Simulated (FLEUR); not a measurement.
# MnS (Rambergite): a list in the functional, part 2 of 4

How far do the magnetic results of MnS (Rambergite) hang on the functional?

FLEUR MaX-R8.1; several functionals, all with U = 4 eV on Mn d; all-electron FLAPW, Dirac cores, scalar-relativistic bands.

So far, largest spin moment in the muffin-tin sphere (μB): step 2 (rung 1 (LDA (VWN)), start ferro ++, LDA LAPW, FLEUR) 4.70; step 3 (antiferromagnetic, start moments [4.5, -4.5, 0.0, 0.0] μB, LDA LAPW, FLEUR) 4.62; step 4 (PBE LAPW) 4.73.

The database entry behind the starting cell differs from later determinations by our own check (about 0.3 % short against later determinations), so it need not match the best structure at ambient conditions.

## Step 5: Set 2 (PBE), start antiferro +-

Level of this step: PBE with U = 4 eV on Mn d; all-electron FLAPW, Dirac cores, scalar-relativistic bands (FLEUR).

The input, inp.xml:

```
<?xml version="1.0" encoding="UTF-8" standalone="no"?>
<fleurInput fleurInputVersion="0.39">
   <comment>
      MnS
   </comment>
   <calculationSetup>
      <cutoffs Kmax="4.29" Gmax="12.9" GmaxXC="12.9" numbands="0"/>
      <scfLoop itmax="130" minDistance="0.0001" maxIterBroyd="15" imix="Anderson" alpha="0.05" precondParam="0.0" spinf="2.0" sdNocoIR="T"/>
      <coreElectrons ctail="T" frcor="F" kcrel="0" coretail_lmax="0"/>
      <xcFunctional name="pbe" relativisticCorrections="F"/>
      <magnetism jspins="2"/>
      <soc l_soc="F" theta="0.0" phi="0.0" spav="F"/>
      <expertModes spex="0" secvar="F"/>
      <geometryOptimization l_f="F" forcealpha="1.0" forcemix="BFGS" epsdisp="0.00001" epsforce="0.00001"/>
      <ldaU l_linMix="F" mixParam="0.05" spinf="1.0"/>
   </calculationSetup>
   <cell>
      <bzIntegration valenceElectrons="42.0" mode="hist" fermiSmearingEnergy="0.00293995">
         <kPointListSelection listName="default-1"/>
         <xi:include xmlns:xi="http://www.w3.org/2001/XInclude" href="kpts.xml"> </xi:include>
      </bzIntegration>
      <xi:include xmlns:xi="http://www.w3.org/2001/XInclude" href="sym.xml"> </xi:include>
      <bulkLattice scale="1.0">
         <bravaisMatrix>
            <row-1>    7.5135510713529081     0.0000000000188973     0.0000000000000000</row-1>
            <row-2>   -3.7567755356859025     6.5069261004216132     0.0000000000000000</row-2>
            <row-3>    0.0000000000000000     0.0000000000000000    12.1547184334272007</row-3>
         </bravaisMatrix>
      </bulkLattice>
   </cell>
   <atomSpecies>
      <species name="Manganese 4.500" element="Mn" atomicNumber="25">
         <mtSphere radius="2.69" gridPoints="889" logIncrement="0.014"/>
         <atomicCutoffs lmax="12" lnonsphr="8"/>
         <electronConfig flipSpins="F">
            <coreConfig>(1s1/2) (2s1/2) (2p1/2) (2p3/2)</coreConfig>
            <valenceConfig>(3s1/2) (3p1/2) (3p3/2) (4s1/2) (3d3/2) (3d5/2)</valenceConfig>
            <stateOccupation state="(3d3/2)" spinUp="1.75" spinDown="0.25"/>
            <stateOccupation state="(3d5/2)" spinUp="3.0" spinDown="0.0"/>
         </electronConfig>
         <energyParameters s="4" p="4" d="3" f="4"/>
         <ldaU l="2" U="4.0" J="0.0" l_amf="F"/>
         <lo type="SCLO" l="0" n="3" eDeriv="0"/>
         <lo type="SCLO" l="1" n="3" eDeriv="0"/>
      </species>
      <species name="Manganese -4.500" element="Mn" atomicNumber="25">
         <mtSphere radius="2.69" gridPoints="889" logIncrement="0.014"/>
         <atomicCutoffs lmax="12" lnonsphr="8"/>
         <electronConfig flipSpins="F">
            <coreConfig>(1s1/2) (2s1/2) (2p1/2) (2p3/2)</coreConfig>
            <valenceConfig>(3s1/2) (3p1/2) (3p3/2) (4s1/2) (3d3/2) (3d5/2)</valenceConfig>
            <stateOccupation state="(3d3/2)" spinUp="0.25" spinDown="1.75"/>
            <stateOccupation state="(3d5/2)" spinUp="0.0" spinDown="3.0"/>
         </electronConfig>
         <energyParameters s="4" p="4" d="3" f="4"/>
         <ldaU l="2" U="4.0" J="0.0" l_amf="F"/>
         <lo type="SCLO" l="0" n="3" eDeriv="0"/>
         <lo type="SCLO" l="1" n="3" eDeriv="0"/>
      </species>
      <species name="Sulfur (S)" element="S" atomicNumber="16">
         <mtSphere radius="1.75" gridPoints="579" logIncrement="0.02"/>
         <atomicCutoffs lmax="12" lnonsphr="8"/>
         <electronConfig flipSpins="F">
            <coreConfig>(1s1/2) (2s1/2) (2p1/2) (2p3/2)</coreConfig>
            <valenceConfig>(3s1/2) (3p1/2) (3p3/2)</valenceConfig>
            <stateOccupation state="(3p1/2)" spinUp="0.666667" spinDown="0.666667"/>
            <stateOccupation state="(3p3/2)" spinUp="1.333333" spinDown="1.333333"/>
         </electronConfig>
         <energyParameters s="3" p="3" d="3" f="4"/>
      </species>
   </atomSpecies>
   <atomGroups>
      <atomGroup species="Manganese 4.500">
         <relPos label="                   1">1.000/3.000 -1.000/3.000 .0000000000</relPos>
         <force calculate="T" relaxXYZ="TTT"/>
      </atomGroup>
      <atomGroup species="Manganese -4.500">
         <relPos label="                   2">-1.000/3.000 1.000/3.000 1.000/2.000</relPos>
         <force calculate="T" relaxXYZ="TTT"/>
      </atomGroup>
      <atomGroup species="Sulfur (S)">
         <relPos label="                   3">1.000/3.000 -1.000/3.000 .3850000000</relPos>
         <force calculate="T" relaxXYZ="TTT"/>
      </atomGroup>
      <atomGroup species="Sulfur (S)">
         <relPos label="                   4">-1.000/3.000 1.000/3.000 -.1150000000</relPos>
         <force calculate="T" relaxXYZ="TTT"/>
      </atomGroup>
   </atomGroups>
   <output dos="F" band="F" slice="F">
      <bandDOS minEnergy="-.5*Htr" maxEnergy="0.5*Htr" sigma="0.015" storeEVData="T"/>
      <plotting iplot="0" polar="F">
         <plot TwoD="T" vec1="  1.0  0.0  0.0" vec2="  0.0  1.0  0.0" vec3="  0.0  0.0  1.0" zero="  0.0  0.0  0.0" file="plot"/>
      </plotting>
      <moessbauerParams electricFieldGradient="F" isomerShift="F" coreHyperfine="F" valenceHyperfine="F"/>
   </output>
</fleurInput>
```

The input, crystal.txt:

```
MnS
&input film=F cartesian=F /
3.97599999997  0.00000000001  0.00000000000
-1.98799999999  3.44331700542  0.00000000000
0.00000000000  0.00000000000  6.43200000000
1.8897261246
1.0 1.0 1.0

4
25 0.33333333333  0.66666666667  0.00000000000 : 4.500
25 0.66666666667  0.33333333333  0.50000000000 : -4.500
16 0.33333333333  0.66666666667  0.38500000000
16 0.66666666667  0.33333333333  0.88500000000

&kpt div1=6 div2=6 div3=6 gamma=T /
```

Started as:

```console
> OMP_NUM_THREADS=1 inpgen -f crystal.txt > inpgen.log  # inp.xml is then edited as shown
> OMP_NUM_THREADS=1 mpirun -n 2 fleur_MPI > fleur.log
```

The program printed:

```text
[banner, memory and clock lines left out]
Welcome to FLEUR        (www.flapw.de)
      MaX-Release 8.1          (www.max-centre.eu)

 ========== k-point set info ==========
 Selected k-point list: default-1
 k-point list type: mesh
 6 x 6 x 6
 Number of k points: 34

 [... set-up left out ...]
 no density matrix found ... skipping LDA+U
 Reset of history
 Iteration:     1   Distance:       8.91228891 me/bohr^3
 Iteration:     2   Distance:       8.63205671 me/bohr^3
 Iteration:     3   Distance:       7.95082056 me/bohr^3
 Iteration:     4   Distance:       4.12532393 me/bohr^3
[...]
[... left out ...]
            <freeEnergy value="-3115.7118136726"/>
            <extrapolationTo0K value="-3115.7118136726"/>
         </totalEnergy>
         [... left out ...]
         <ldaUDensityMatrixConvergence>
            <distance spin="1" distance="0.000001"/>
            <distance spin="2" distance="0.000003"/>
         </ldaUDensityMatrixConvergence>
         <densityConvergence units="me/bohr^3">
            <chargeDensity spin="1" distance="0.0000326830"/>
            <chargeDensity spin="2" distance="0.0000411579"/>
            <overallChargeDensity distance="0.0000484666"/>
            <spinDensity distance="0.0000563498"/>
         </densityConvergence>
      </iteration>
```

Elapsed: 6.5 min, on 2 MPI ranks of Arm Neoverse V2, shared host; peak memory 0.33 GiB; 13 min of CPU time.

Read from the output:

- free energy: -84782.8376 eV
- program's band gap on this mesh (in a metal only a level spacing): 2.337 eV
- magnetization: 0 μB
- final state: antiferromagnetic
- largest moment: 4.656 μB

This start lies -52.5 meV a seeded atom from the first, a change of +0.5 meV since set 1; its largest moment is 4.66 μB.

## Step 6: Set 3 (PBEsol), start ferro ++

inp.xml, as its differences from that of step 5:

```diff
@@ -9,3 +9,3 @@
       <coreElectrons ctail="T" frcor="F" kcrel="0" coretail_lmax="0"/>
-      <xcFunctional name="pbe" relativisticCorrections="F"/>
+      <xcFunctional name="PBEs" relativisticCorrections="F"/>
       <magnetism jspins="2"/>
@@ -45,16 +45,2 @@
       </species>
-      <species name="Manganese -4.500" element="Mn" atomicNumber="25">
-         <mtSphere radius="2.69" gridPoints="889" logIncrement="0.014"/>
-         <atomicCutoffs lmax="12" lnonsphr="8"/>
-         <electronConfig flipSpins="F">
-            <coreConfig>(1s1/2) (2s1/2) (2p1/2) (2p3/2)</coreConfig>
-            <valenceConfig>(3s1/2) (3p1/2) (3p3/2) (4s1/2) (3d3/2) (3d5/2)</valenceConfig>
-            <stateOccupation state="(3d3/2)" spinUp="0.25" spinDown="1.75"/>
-            <stateOccupation state="(3d5/2)" spinUp="0.0" spinDown="3.0"/>
-         </electronConfig>
-         <energyParameters s="4" p="4" d="3" f="4"/>
-         <ldaU l="2" U="4.0" J="0.0" l_amf="F"/>
-         <lo type="SCLO" l="0" n="3" eDeriv="0"/>
-         <lo type="SCLO" l="1" n="3" eDeriv="0"/>
-      </species>
       <species name="Sulfur (S)" element="S" atomicNumber="16">
@@ -74,5 +60,2 @@
          <relPos label="                   1">1.000/3.000 -1.000/3.000 .0000000000</relPos>
-         <force calculate="T" relaxXYZ="TTT"/>
-      </atomGroup>
-      <atomGroup species="Manganese -4.500">
          <relPos label="                   2">-1.000/3.000 1.000/3.000 1.000/2.000</relPos>
@@ -82,5 +65,2 @@
          <relPos label="                   3">1.000/3.000 -1.000/3.000 .3850000000</relPos>
-         <force calculate="T" relaxXYZ="TTT"/>
-      </atomGroup>
-      <atomGroup species="Sulfur (S)">
          <relPos label="                   4">-1.000/3.000 1.000/3.000 -.1150000000</relPos>
```

crystal.txt, as its differences from that of step 5:

```diff
@@ -10,3 +10,3 @@
 25 0.33333333333  0.66666666667  0.00000000000 : 4.500
-25 0.66666666667  0.33333333333  0.50000000000 : -4.500
+25 0.66666666667  0.33333333333  0.50000000000 : 4.500
 16 0.33333333333  0.66666666667  0.38500000000
```

The program printed:

```text
[banner, memory and clock lines left out]
Welcome to FLEUR        (www.flapw.de)
      MaX-Release 8.1          (www.max-centre.eu)

 ========== k-point set info ==========
 Selected k-point list: default-1
 k-point list type: mesh
 6 x 6 x 6
 Number of k points: 28

 [... set-up left out ...]
 no density matrix found ... skipping LDA+U
 Reset of history
 Iteration:     1   Distance:       8.72283733 me/bohr^3
 Iteration:     2   Distance:       8.34510926 me/bohr^3
 Iteration:     3   Distance:       7.68938271 me/bohr^3
 Iteration:     4   Distance:       3.98648252 me/bohr^3
[...]
[... left out ...]
            <freeEnergy value="-3112.2142715524"/>
            <extrapolationTo0K value="-3112.2142715524"/>
         </totalEnergy>
         [... left out ...]
         <ldaUDensityMatrixConvergence>
            <distance spin="1" distance="0.000000"/>
            <distance spin="2" distance="0.000001"/>
         </ldaUDensityMatrixConvergence>
         <densityConvergence units="me/bohr^3">
            <chargeDensity spin="1" distance="0.0000358803"/>
            <chargeDensity spin="2" distance="0.0000293930"/>
            <overallChargeDensity distance="0.0000458598"/>
            <spinDensity distance="0.0000468995"/>
         </densityConvergence>
      </iteration>
```

It took 4.8 min on 2 MPI ranks; peak memory 0.25 GiB; 9.6 min of CPU time.

Read from the output:

```
free energy                                                       : -84687.6646 eV
program's band gap on this mesh (in a metal only a level spacing) : 1.341 eV
magnetization                                                     : 10 μB
final state                                                       : ferromagnetic
largest moment                                                    : 4.724 μB
```

The largest moment is that of set 2, at 1.1 times its CPU time.

## Step 7: Set 3 (PBEsol), start antiferro +-

inp.xml, as its differences from that of step 6:

```diff
@@ -45,2 +45,16 @@
       </species>
+      <species name="Manganese -4.500" element="Mn" atomicNumber="25">
+         <mtSphere radius="2.69" gridPoints="889" logIncrement="0.014"/>
+         <atomicCutoffs lmax="12" lnonsphr="8"/>
+         <electronConfig flipSpins="F">
+            <coreConfig>(1s1/2) (2s1/2) (2p1/2) (2p3/2)</coreConfig>
+            <valenceConfig>(3s1/2) (3p1/2) (3p3/2) (4s1/2) (3d3/2) (3d5/2)</valenceConfig>
+            <stateOccupation state="(3d3/2)" spinUp="0.25" spinDown="1.75"/>
+            <stateOccupation state="(3d5/2)" spinUp="0.0" spinDown="3.0"/>
+         </electronConfig>
+         <energyParameters s="4" p="4" d="3" f="4"/>
+         <ldaU l="2" U="4.0" J="0.0" l_amf="F"/>
+         <lo type="SCLO" l="0" n="3" eDeriv="0"/>
+         <lo type="SCLO" l="1" n="3" eDeriv="0"/>
+      </species>
       <species name="Sulfur (S)" element="S" atomicNumber="16">
@@ -60,2 +74,5 @@
          <relPos label="                   1">1.000/3.000 -1.000/3.000 .0000000000</relPos>
+         <force calculate="T" relaxXYZ="TTT"/>
+      </atomGroup>
+      <atomGroup species="Manganese -4.500">
          <relPos label="                   2">-1.000/3.000 1.000/3.000 1.000/2.000</relPos>
@@ -65,2 +82,5 @@
          <relPos label="                   3">1.000/3.000 -1.000/3.000 .3850000000</relPos>
+         <force calculate="T" relaxXYZ="TTT"/>
+      </atomGroup>
+      <atomGroup species="Sulfur (S)">
          <relPos label="                   4">-1.000/3.000 1.000/3.000 -.1150000000</relPos>
```

crystal.txt, as its differences from that of step 6:

```diff
@@ -10,3 +10,3 @@
 25 0.33333333333  0.66666666667  0.00000000000 : 4.500
-25 0.66666666667  0.33333333333  0.50000000000 : 4.500
+25 0.66666666667  0.33333333333  0.50000000000 : -4.500
 16 0.33333333333  0.66666666667  0.38500000000
```

The program printed:

```text
[banner, memory and clock lines left out]
Welcome to FLEUR        (www.flapw.de)
      MaX-Release 8.1          (www.max-centre.eu)

 ========== k-point set info ==========
 Selected k-point list: default-1
 k-point list type: mesh
 6 x 6 x 6
 Number of k points: 34

 [... set-up left out ...]
 no density matrix found ... skipping LDA+U
 Reset of history
 Iteration:     1   Distance:       8.62829630 me/bohr^3
 Iteration:     2   Distance:       8.32797346 me/bohr^3
 Iteration:     3   Distance:       7.67578247 me/bohr^3
 Iteration:     4   Distance:       4.06425195 me/bohr^3
[...]
[... left out ...]
            <freeEnergy value="-3112.2179069736"/>
            <extrapolationTo0K value="-3112.2179069736"/>
         </totalEnergy>
         [... left out ...]
         <ldaUDensityMatrixConvergence>
            <distance spin="1" distance="0.000001"/>
            <distance spin="2" distance="0.000002"/>
         </ldaUDensityMatrixConvergence>
         <densityConvergence units="me/bohr^3">
            <chargeDensity spin="1" distance="0.0000286524"/>
            <chargeDensity spin="2" distance="0.0000331560"/>
            <overallChargeDensity distance="0.0000419798"/>
            <spinDensity distance="0.0000455879"/>
         </densityConvergence>
      </iteration>
```

The job ended after 6.5 min (2 MPI ranks; peak memory 0.34 GiB; 13 min of CPU time).

Read from the output:

| Property | Result |
| --- | --- |
| free energy | -84687.7635 eV |
| program's band gap on this mesh (in a metal only a level spacing) | 2.188 eV |
| magnetization | 0 μB |
| final state | antiferromagnetic |
| largest moment | 4.651 μB |

This start lies -49.5 meV a seeded atom from the first, a change of +3.0 meV since set 2; its largest moment is 4.65 μB.

## Step 8: Set 4 (revPBE), start ferro ++

inp.xml, as its differences from that of step 7:

```diff
@@ -9,3 +9,3 @@
       <coreElectrons ctail="T" frcor="F" kcrel="0" coretail_lmax="0"/>
-      <xcFunctional name="PBEs" relativisticCorrections="F"/>
+      <xcFunctional name="rpbe" relativisticCorrections="F"/>
       <magnetism jspins="2"/>
@@ -45,16 +45,2 @@
       </species>
-      <species name="Manganese -4.500" element="Mn" atomicNumber="25">
-         <mtSphere radius="2.69" gridPoints="889" logIncrement="0.014"/>
-         <atomicCutoffs lmax="12" lnonsphr="8"/>
-         <electronConfig flipSpins="F">
-            <coreConfig>(1s1/2) (2s1/2) (2p1/2) (2p3/2)</coreConfig>
-            <valenceConfig>(3s1/2) (3p1/2) (3p3/2) (4s1/2) (3d3/2) (3d5/2)</valenceConfig>
-            <stateOccupation state="(3d3/2)" spinUp="0.25" spinDown="1.75"/>
-            <stateOccupation state="(3d5/2)" spinUp="0.0" spinDown="3.0"/>
-         </electronConfig>
-         <energyParameters s="4" p="4" d="3" f="4"/>
-         <ldaU l="2" U="4.0" J="0.0" l_amf="F"/>
-         <lo type="SCLO" l="0" n="3" eDeriv="0"/>
-         <lo type="SCLO" l="1" n="3" eDeriv="0"/>
-      </species>
       <species name="Sulfur (S)" element="S" atomicNumber="16">
@@ -74,5 +60,2 @@
          <relPos label="                   1">1.000/3.000 -1.000/3.000 .0000000000</relPos>
-         <force calculate="T" relaxXYZ="TTT"/>
-      </atomGroup>
-      <atomGroup species="Manganese -4.500">
          <relPos label="                   2">-1.000/3.000 1.000/3.000 1.000/2.000</relPos>
@@ -82,5 +65,2 @@
          <relPos label="                   3">1.000/3.000 -1.000/3.000 .3850000000</relPos>
-         <force calculate="T" relaxXYZ="TTT"/>
-      </atomGroup>
-      <atomGroup species="Sulfur (S)">
          <relPos label="                   4">-1.000/3.000 1.000/3.000 -.1150000000</relPos>
```

crystal.txt, as its differences from that of step 7:

```diff
@@ -10,3 +10,3 @@
 25 0.33333333333  0.66666666667  0.00000000000 : 4.500
-25 0.66666666667  0.33333333333  0.50000000000 : -4.500
+25 0.66666666667  0.33333333333  0.50000000000 : 4.500
 16 0.33333333333  0.66666666667  0.38500000000
```

The program printed:

```text
[banner, memory and clock lines left out]
Welcome to FLEUR        (www.flapw.de)
      MaX-Release 8.1          (www.max-centre.eu)

 ========== k-point set info ==========
 Selected k-point list: default-1
 k-point list type: mesh
 6 x 6 x 6
 Number of k points: 28

 [... set-up left out ...]
 no density matrix found ... skipping LDA+U
 Reset of history
 Iteration:     1   Distance:       9.04720596 me/bohr^3
 Iteration:     2   Distance:       8.62688123 me/bohr^3
 Iteration:     3   Distance:       7.94577329 me/bohr^3
 Iteration:     4   Distance:       4.04543500 me/bohr^3
[...]
[... left out ...]
            <freeEnergy value="-3116.1512109061"/>
            <extrapolationTo0K value="-3116.1512109061"/>
         </totalEnergy>
         [... left out ...]
         <ldaUDensityMatrixConvergence>
            <distance spin="1" distance="0.000000"/>
            <distance spin="2" distance="0.000001"/>
         </ldaUDensityMatrixConvergence>
         <densityConvergence units="me/bohr^3">
            <chargeDensity spin="1" distance="0.0000448481"/>
            <chargeDensity spin="2" distance="0.0000227370"/>
            <overallChargeDensity distance="0.0000486300"/>
            <spinDensity distance="0.0000518823"/>
         </densityConvergence>
      </iteration>
```

Wall time 4.9 min (2 MPI ranks); peak memory 0.25 GiB; 9.7 min of CPU time.

Read from the output:

| Property | Result |
| --- | --- |
| free energy | -84794.7942 eV |
| program's band gap on this mesh (in a metal only a level spacing) | 1.612 eV |
| magnetization | 10 μB |
| final state | ferromagnetic |
| largest moment | 4.739 μB |

The largest moment moves by +0.02 μB from set 3, at 1.0 times its CPU time.

[end of part 2 of 4]

[Logs and program files are shortened in this print: banners, set-up blocks, solver, clock and traceback lines can be left out without a mark of their own.]

[Logs are printed without paths, hosts, clocks, repeated set-up lines and the standing remarks that a program may print on its own settings, such as how far it seeks lower states.]

[Hosts, paths, dates, database ids (printed as entryN), source tags and the programs' standing remarks are cut or masked in the printed files.]

[Where a cell is said to come from a database of computed structures, the database is the Materials Project.]
